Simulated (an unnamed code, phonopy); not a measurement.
## LiF (Griceite): free energy at 0 K against volume, fitted and tested on a withheld row

System: LiF (Griceite), 1 Li and 1 F in the cell, space group Fm-3m. From the study “How LiF (Griceite, Fm-3m) expands on warming”.

Method: DFT LDA, scalar-relativistic, plane waves, PAW (unnamed code).

Computed values, one withheld:

```
volume (Å³/atom)  free energy at 0 K (meV/atom)
           7.467                              ?
          7.5796                           5.03
          7.6743                           4.82
          7.8874                           6.42
          8.1064                          10.74
          8.3314                          17.58
          8.5627                          26.76
```

Q: What free energy at 0 K should the row at volume = 7.467 Å³/atom hold? Fit a suitable law to the other rows.

**Law.** Energy against volume follows the Birch–Murnaghan form, which is a polynomial in the Eulerian strain: third order, a cubic in t = (V/7.8874)^(−2/3) − 1. In symbols, E = c0 + c1 t + c2 t² + c3 t³, with free energy at 0 K in meV/atom.

**Fit.** Least squares on 6 rows gives c0 = 6.4227, c1 = -164.041, c2 = 4145.88 and c3 = 1185.1.

| volume (Å³/atom) | t | computed | fit | computed − fit |
| --- | --- | --- | --- | --- |
| 7.5796 | 0.026893 | 5.03 | 5.033 | -0.003 |
| 7.6743 | 0.018427 | 4.82 | 4.815 | 0.005 |
| 7.8874 | 0 | 6.42 | 6.423 | -0.003 |
| 8.1064 | -0.018093 | 10.74 | 10.741 | -0.001 |
| 8.3314 | -0.035852 | 17.58 | 17.578 | 0.002 |
| 8.5627 | -0.053293 | 26.76 | 26.761 | -0.001 |

The slope vanishes at t = 0.01962, so the minimum lies at V = 7.8874 × (1 + t)^(−3/2) = 7.661 Å³/atom. There B = V d²E/dV² = (4/9)(1 + t)² (d²E/dt²) / V = 81.5 GPa.

**Prediction.** At volume = 7.467 Å³/atom, t = 0.03719, so the law predicts 6.117 meV/atom. The computed value is 6.09 meV/atom, 0.027 below the prediction. The row lies beyond the fitted rows, so this is an extrapolation. The miss is 10 times the rms residual of the fit, 0.003.

Measured cost of this study's runs, whether or not they are used above (unnamed code, LDA, LiF, 2 atoms), all on 4 threads of Arm Neoverse V2, shared host:

| run | k-mesh | cutoff | q-mesh | runs | wall time |
| --- | --- | --- | --- | --- | --- |
| SCF | 8×8×8 | 420 eV | – | 1 | 0.68 s |
| cell relaxation | 10×10×10 | 420 eV | – | 2 | 0.45 to 1.7 s each |
| cell relaxation | 12×12×12 | 420 eV | – | 1 | 0.5 s |
| cell relaxation | 12×12×12 | 550 eV | – | 1 | 0.64 s |
| DFPT phonons and thermal expansion | 12×12×12 | 550 eV | 4×4×4 | 1 | 6.3 min |
| DFPT phonons and thermal expansion | 20×20×20 | 487.2 eV | 4×4×4 | 1 | 20 min |
| DFPT phonons and thermal expansion | 14×14×14 | 487.2 eV | 7×7×7 | 1 | 35 min |

[Logs are printed without paths, hosts, clocks, repeated set-up lines and the standing remarks that a program may print on its own settings, such as how far it seeks lower states.]

[Hosts, paths, dates, database ids (printed as entryN), source tags and the programs' standing remarks are cut or masked in the printed files.]

[A step with changed settings may run another functional than the one named; its input shows which.]
